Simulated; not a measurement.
# NbCrP: parallel and opposed starts, part 2 of 2

Aim: find out whether NbCrP carries moments, and which collinear order costs least.

Plane-wave spin-polarised DFT; first run at PBE; each input names its own settings.

So far, largest site moment (μB): step 2 (order 1, typed as ferro ++++) 1.28; step 3 (order 2, typed as antiferro ++−−) 1.09; step 4 (run 3 (antiferro +−−+)) 1.08.

In doubt: couplings from runs with rigid moments are approximate, which bears on exchange couplings and what follows from them.

## 5. Start 4: antiferro q=(1/2,0,0) +−−++−−+

Level of this step: PBE; plane-wave spin-polarised DFT, collinear, default PAW files, self-consistent single point.

Wavevectors q are in fractions of the reciprocal vectors of the first cell as typed.

The cell is doubled to 24 atoms to hold this order.

Input file input.yaml:

```yaml
crystal:
  lattice:
    - [12.5769094212, 0.0, 0.0]
    - [0.0, 3.53608222, 0.0]
    - [0.0, 0.0, 7.4213666007]
  atoms:
    - { symbol: Nb, position: [0.26502788, 0.25, 0.82670578] }
    - { symbol: Nb, position: [0.76502788, 0.25, 0.82670578] }
    - { symbol: Nb, position: [0.01502788, 0.25, 0.67329422] }
    - { symbol: Nb, position: [0.51502788, 0.25, 0.67329422] }
    - { symbol: Nb, position: [0.48497212, 0.75, 0.32670577] }
    - { symbol: Nb, position: [0.98497212, 0.75, 0.32670577] }
    - { symbol: Nb, position: [0.23497212, 0.75, 0.17329423] }
    - { symbol: Nb, position: [0.73497212, 0.75, 0.17329423] }
    - { symbol: Cr, position: [0.17851078, 0.75, 0.56220662], spin: 2.5 }
    - { symbol: Cr, position: [0.67851078, 0.75, 0.56220662], spin: -2.5 }
    - { symbol: Cr, position: [0.07148922, 0.25, 0.06220662], spin: -2.5 }
    - { symbol: Cr, position: [0.57148922, 0.25, 0.06220662], spin: 2.5 }
    - { symbol: Cr, position: [0.42851078, 0.75, 0.93779338], spin: 2.5 }
    - { symbol: Cr, position: [0.92851078, 0.75, 0.93779338], spin: -2.5 }
    - { symbol: Cr, position: [0.32148922, 0.25, 0.43779338], spin: -2.5 }
    - { symbol: Cr, position: [0.82148922, 0.25, 0.43779338], spin: 2.5 }
    - { symbol: P, position: [0.13495366, 0.25, 0.37058041] }
    - { symbol: P, position: [0.63495366, 0.25, 0.37058041] }
    - { symbol: P, position: [0.38495366, 0.25, 0.12941959] }
    - { symbol: P, position: [0.88495366, 0.25, 0.12941959] }
    - { symbol: P, position: [0.36504634, 0.75, 0.62941959] }
    - { symbol: P, position: [0.86504634, 0.75, 0.62941959] }
    - { symbol: P, position: [0.11504634, 0.75, 0.87058041] }
    - { symbol: P, position: [0.61504634, 0.75, 0.87058041] }
magnetization:
  spin_polarized: true
kpoints:
  mp_grid: { grid: [4, 12, 6] }
hamiltonian:
  xc: pbe
scf:
  occupations: { method: fermi_dirac, width: 0.05 }
  lower_state_search: "off"
checkpoint:
  write: ground.run
  compress: false
  write_wavefunctions: false
  write_every: 100000
```

On the command line:

```sh
> dft run input.yaml --threads 4 --pin off --max-ram 15360MiB --backend cpu --events-out ev --progress --plain --runs-dir out
```

Numbers of over 12 decimals in the logs are rounded to 6 here.

The program printed:

```text
[...]
Crystal: 24 atoms, lattice volume = 330.050 Å³
Basis set: ecut = 420 eV, 6421 PW (Γ)
Bands: 166, of which v1, the nominal top of the filled ones, is band 128 counted from 1 (127 counted from 0)
Symmetry: 4 space group operations
[...]
k-points: 98 of 288
[...]
Starting moments: Σ|m| = 20 μB on 8 of 24 sites
[...]
Free energy (F): -69503.383763 eV
[...]
Internal energy: -69503.209060 eV  (E = F + TS)
E sigma→0 (E₀):  -69503.296411 eV
Entropy (-TS):   -0.174703 eV (-7.279 meV/atom)
Fermi energy:    17.712314 eV
[...]
[key lines of the parts left out:]
SCF converged after 23 iterations
Magnetization: 0.0000 μB (128.0000 up, 128.0000 down)
```

Run time: 4 min. Hardware: 4 threads of Arm Neoverse V1, shared host; peak memory 5.6 GiB.

The run ends antiferromagnetic, with moments up to 1.13 μB, 9.75 meV an atom above the first run in free energy.

## 6. Order 5, typed as antiferro q=(0,1/2,1/2) +−+−+−+−

A self-consistent run from these starting moments shows which magnetic state they lead to.

The cell is doubled to 24 atoms to hold this order.

This run holds the same structure in another cell (a 12.577 → 6.288 Å, b 3.536 → 7.072 Å, c 7.421 → 8.221 Å, α 90.0 → 64.5°).

Input file input.yaml:

```yaml
crystal:
  lattice:
    - [6.2884547106, 0.0, 0.0]
    - [0.0, 7.07216444, 0.0]
    - [0.0, 3.53608222, 7.4213666007]
  atoms:
    - { symbol: Nb, position: [0.53005576, 0.71164711, 0.82670578] }
    - { symbol: Nb, position: [0.53005576, 0.21164711, 0.82670578] }
    - { symbol: Nb, position: [0.03005576, 0.78835289, 0.67329422] }
    - { symbol: Nb, position: [0.03005576, 0.28835289, 0.67329422] }
    - { symbol: Nb, position: [0.96994424, 0.211647115, 0.32670577] }
    - { symbol: Nb, position: [0.96994424, 0.711647115, 0.32670577] }
    - { symbol: Nb, position: [0.46994424, 0.288352885, 0.17329423] }
    - { symbol: Nb, position: [0.46994424, 0.788352885, 0.17329423] }
    - { symbol: Cr, position: [0.35702156, 0.09389669, 0.56220662], spin: 2.5 }
    - { symbol: Cr, position: [0.35702156, 0.59389669, 0.56220662], spin: -2.5 }
    - { symbol: Cr, position: [0.14297844, 0.09389669, 0.06220662], spin: 2.5 }
    - { symbol: Cr, position: [0.14297844, 0.59389669, 0.06220662], spin: -2.5 }
    - { symbol: Cr, position: [0.85702156, 0.90610331, 0.93779338], spin: 2.5 }
    - { symbol: Cr, position: [0.85702156, 0.40610331, 0.93779338], spin: -2.5 }
    - { symbol: Cr, position: [0.64297844, 0.90610331, 0.43779338], spin: 2.5 }
    - { symbol: Cr, position: [0.64297844, 0.40610331, 0.43779338], spin: -2.5 }
    - { symbol: P, position: [0.26990732, 0.939709795, 0.37058041] }
    - { symbol: P, position: [0.26990732, 0.439709795, 0.37058041] }
    - { symbol: P, position: [0.76990732, 0.060290205, 0.12941959] }
    - { symbol: P, position: [0.76990732, 0.560290205, 0.12941959] }
    - { symbol: P, position: [0.73009268, 0.060290205, 0.62941959] }
    - { symbol: P, position: [0.73009268, 0.560290205, 0.62941959] }
    - { symbol: P, position: [0.23009268, 0.939709795, 0.87058041] }
    - { symbol: P, position: [0.23009268, 0.439709795, 0.87058041] }
magnetization:
  spin_polarized: true
kpoints:
  mp_grid: { grid: [7, 7, 6] }
hamiltonian:
  xc: pbe
scf:
  occupations: { method: fermi_dirac, width: 0.05 }
  lower_state_search: "off"
checkpoint:
  write: ground.run
  compress: false
  write_wavefunctions: false
  write_every: 100000
```

The program printed:

```text
[...]
Crystal: 24 atoms, lattice volume = 330.050 Å³
Basis set: ecut = 420 eV, 6463 PW (Γ)
Bands: 166, of which v1, the nominal top of the filled ones, is band 128 counted from 1 (127 counted from 0)
Symmetry: 4 space group operations
[...]
k-points: 88 of 294
[...]
Starting moments: Σ|m| = 20 μB on 8 of 24 sites
[...]
Free energy (F): -69502.979559 eV
[...]
Internal energy: -69502.737566 eV  (E = F + TS)
E sigma→0 (E₀):  -69502.858562 eV
Entropy (-TS):   -0.241993 eV (-10.083 meV/atom)
Fermi energy:    17.726417 eV
[...]
[key lines of the parts left out:]
SCF converged after 22 iterations
Magnetization: 0.0000 μB (128.0000 up, 128.0000 down)
```

Wall time 3.5 min (4 threads); peak memory 5.1 GiB.

The run ends antiferromagnetic, with moments up to 0.766 μB, 26.6 meV an atom above the first run in free energy.

## 7. Ranking

Lowest of the starts tried; no proof of the ground state. Ranking, by row:

```tsv
typed order	final state	order kept	energy over the lowest (meV an atom)	energy (meV a magnetic atom)	largest moment (μB)	net moment (μB a cell)	atoms
ferro ++++	ferromagnetic	yes	0	0	1.277	5.769	12
antiferro ++--	antiferromagnetic	yes	9.705	29.12	1.089	0	12
antiferro q=(1/2,0,0) +--++--+	antiferromagnetic	yes	9.747	29.24	1.134	0	24
antiferro +--+	antiferromagnetic	yes	9.852	29.56	1.08	0	12
antiferro q=(0,1/2,1/2) +-+-+-+-	antiferromagnetic	yes	26.59	79.77	0.766	0	24
```

## 8. Check by the couplings

Couplings from a run on the lowest state (rigid moments), the nearest shells, then any above a tenth of the largest J:

```tsv
pair	distance (Å)	mean J (meV)	range within the shell (meV)
Cr–Cr	2.69	7.22	0
Cr–Cr	3.54	13.4	0
Cr–Cr	4.20	0.388	0
Cr–Cr	4.33	1.99	0
Cr–Cr	4.91	1.90	0
Cr–Cr	5.49	0.836	0
Cr–Cr	5.60	1.52	0
Cr–Cr	5.68	-0.810	0
```

With E = −Σ J e·e over ordered pairs, summed pair by pair out to 9.96 Å, the orders cost (meV a magnetic atom):

```tsv
typed order	self-consistent	from the couplings
ferro ++++	0.0	0.0
antiferro ++--	29.1	41.6
antiferro q=(1/2,0,0) +--++--+	29.2	35.5
antiferro +--+	29.6	32.2
antiferro q=(0,1/2,1/2) +-+-+-+-	79.8	87.7
```

## 9. Summary of results

```json
{
  "lowest state found": "ferromagnetic (typed ferro ++++)",
  "largest site moment in that state": "1.28 μB",
  "net moment a cell in that state": "5.77 μB",
  "next state": "antiferromagnetic, 29.1 meV a magnetic atom higher"
}
```

In words: Of the runs that finished, the ferromagnetic state from the start «ferro ++++» lies lowest, with moments up to 1.28 μB, 29 meV a magnetic atom below the next, an antiferromagnetic state. A coupling run on the lowest state with moments reads a negative rotation (-4.1 meV a cell at q = (0.20, 0.00, 0.00) of its cell, a point of a coarse mesh), so another order, collinear or not, may lie lower; for orders in the ranking the self-consistent energies outweigh this reading. The couplings rank the orders otherwise than the self-consistent runs; why was not tested.

What this leaves open: The k meshes of the cells are not all equivalent, which blurs small differences. Only free energies at a smearing of 0.05 eV are compared; with states at the Fermi level the differences shift at zero width. Only 5 distinct end states were reached, which is no proof of the ground state: further patterns and wavevectors are not in the ranking. The cell is a computed entry of a database, at its computed volume; whether it is the phase that this substance takes at low temperature was not checked, so the results belong to this structure alone. The program's own search for lower states was off in the run that this rests on.

[Logs and program files are shortened in this print: banners, set-up blocks, solver, clock and traceback lines can be left out without a mark of their own.]

[Logs are printed without paths, hosts, clocks, repeated set-up lines and the standing remarks that a program may print on its own settings, such as how far it seeks lower states.]

[Hosts, paths, dates, database ids (printed as entryN), source tags and the programs' standing remarks are cut or masked in the printed files.]

[Where a cell is said to come from a database of computed structures, the database is the Materials Project.]
